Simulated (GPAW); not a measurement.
Planning a run of GPAW 26.7.0 on PdS2. The input:

```python
import json
import numpy as np
from gpaw.mpi import world
from gpaw import GPAW

path = [[0.000000, 0.000000, 0.000000],
    [0.062500, 0.000000, 0.000000],
    [0.125000, 0.000000, 0.000000],
    [0.187500, 0.000000, 0.000000],
    [0.250000, 0.000000, 0.000000],
    [0.312500, 0.000000, 0.000000],
    [0.375000, 0.000000, 0.000000],
    [0.437500, 0.000000, 0.000000],
    [0.500000, 0.000000, 0.000000],
    [0.500000, 0.062500, 0.000000],
    [0.500000, 0.125000, 0.000000],
    [0.500000, 0.187500, 0.000000],
    [0.500000, 0.250000, 0.000000],
    [0.500000, 0.312500, 0.000000],
    [0.500000, 0.375000, 0.000000],
    [0.500000, 0.437500, 0.000000],
    [0.500000, 0.500000, 0.000000],
    [0.437500, 0.500000, 0.000000],
    [0.375000, 0.500000, 0.000000],
    [0.312500, 0.500000, 0.000000],
    [0.250000, 0.500000, 0.000000],
    [0.187500, 0.500000, 0.000000],
    [0.125000, 0.500000, 0.000000],
    [0.062500, 0.500000, 0.000000],
    [0.000000, 0.500000, 0.000000],
    [0.000000, 0.437500, 0.000000],
    [0.000000, 0.375000, 0.000000],
    [0.000000, 0.312500, 0.000000],
    [0.000000, 0.250000, 0.000000],
    [0.000000, 0.187500, 0.000000],
    [0.000000, 0.125000, 0.000000],
    [0.000000, 0.062500, 0.000000],
    [0.000000, 0.000000, 0.000000]]
calc = GPAW('gs.gpw').fixed_density(kpts=path,
    symmetry='off',
    nbands=38,
    convergence={'bands': 34},
    txt='bands.txt')
res = {}
kpts = calc.get_ibz_k_points()
res['kpts'] = kpts
res['eigenvalues'] = [calc.get_eigenvalues(kpt=k) for k in range(len(kpts))]
res['n_electrons'] = calc.get_number_of_electrons()

if world.rank == 0:
    with open('result.json', 'w') as f:
        json.dump(res, f, default=lambda x: x.tolist())
```

```sh
mpirun -n 8 gpaw python run.py
```

**Question.** Estimate wall time and host memory on 8 MPI ranks of Arm Neoverse V2, shared host.

It took 48 s; on shared hardware allow 24 s to 96 s. Peak host memory was 1.8 GiB.

[Paths, hosts, dates, memory and timing lines, banners, echoed tables and standing remarks are left out of the program output.]

[Logs are printed without paths, hosts, clocks, repeated set-up lines and the standing remarks that a program may print on its own settings, such as how far it seeks lower states.]

[Runs of the session that timed out or met a known fault of the program may be left out.]

[Hosts, paths, dates, database ids (printed as entryN), source tags and the programs' standing remarks are cut or masked in the printed files.]
